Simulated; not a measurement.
# AlAs (F-43m): mode 4 T2 against volume, fitted and tested on a withheld row

System: AlAs (F-43m), 1 Al and 1 As in the cell. From the study “Phonons of AlAs (F-43m) against volume”.

Method: DFT PBE, scalar-relativistic, plane waves, PAW; PAW set soft_1. Settings shared by all rows: cutoff 420 eV. With the field response the log warns that the k mesh is coarse for the force constants too, so the frequencies are to be taken as unconverged. These are harmonic frequencies at zero temperature: anharmonic shifts, linewidths and thermal expansion are left out. Only the zone centre was solved, so an instability at another wavevector cannot show here.

Without the LO-TO term; each mode is tracked from rest by its pattern, and modes that stay within 0.3 cm⁻¹ of each other stand once; shape and atoms are relaxed in each cell where symmetry leaves them free.

Computed values, one withheld:

```tsv
volume (Å³/atom)	mode 4 T2 (cm⁻¹)
21.143	389.36
21.613	379.83
22.083	370.69
22.553	361.91
23.023	353.49
23.257	349.40
23.492	?
23.962	337.60
24.432	330.10
24.902	322.87
```

**Question.** What mode 4 T2 should the row at volume = 23.492 Å³/atom hold? Fit a suitable law to the other rows.

**Law.** A mode obeys ln ω = const − γ ln V where its Grüneisen parameter γ is constant; over this range γ drifts, so a cubic in u = ln(V/23.257) is fitted. In symbols, ln ω = c0 + c1 u + c2 u² + c3 u³, with mode 4 T2 in cm⁻¹.

**Fit.** Least squares on 9 rows gives c0 = 5.85627, c1 = -1.1475, c2 = -0.13057 and c3 = -0.075161.

```tsv
volume (Å³/atom)	ln ω	computed	fit	computed − fit
21.143	5.9645	389.36	389.359	0.001
21.613	5.9397	379.83	379.829	0.001
22.083	5.9154	370.69	370.691	-0.001
22.553	5.8914	361.91	361.919	-0.009
23.023	5.8679	353.49	353.492	-0.002
23.257	5.8562	349.40	349.418	-0.018
23.962	5.8219	337.60	337.607	-0.007
24.432	5.7994	330.10	330.097	0.003
24.902	5.7772	322.87	322.858	0.012
```

At u = 0 the slope gives γ = −c1 = 1.15, and γ changes by −2 c2 = 0.261 per unit of ln V.

**Prediction.** At volume = 23.492 Å³/atom, the fit gives ln ω = 5.8447, so the law predicts 345.406 cm⁻¹. The computed value is 345.39 cm⁻¹, 0.016 below the prediction (under 0.1 % of it). The row lies between fitted rows, so this is an interpolation.

Wall times in the study that this comes from, which may hold more runs than are used here (PBE, AlAs, 2 atoms, cutoff 420 eV), all on 4 threads of Arm Neoverse V1, shared host:

| run | k-mesh | runs | wall time |
| --- | --- | --- | --- |
| cell relaxation | 8×8×8 | 1 | 2.7 s |
| cell relaxation | 12×12×12 | 1 | 2.9 s |
| DFPT phonons and Raman tensors | 12×12×12 | 1 | 2.2 min |
| SCF | 12×12×12 | 9 | 1.1 to 1.2 s each |
| DFPT phonons | 12×12×12 | 9 | 34 to 39 s each |

[Logs are printed without paths, hosts, clocks, repeated set-up lines and the standing remarks that a program may print on its own settings, such as how far it seeks lower states.]

[Hosts, paths, dates, database ids (printed as entryN), source tags and the programs' standing remarks are cut or masked in the printed files.]
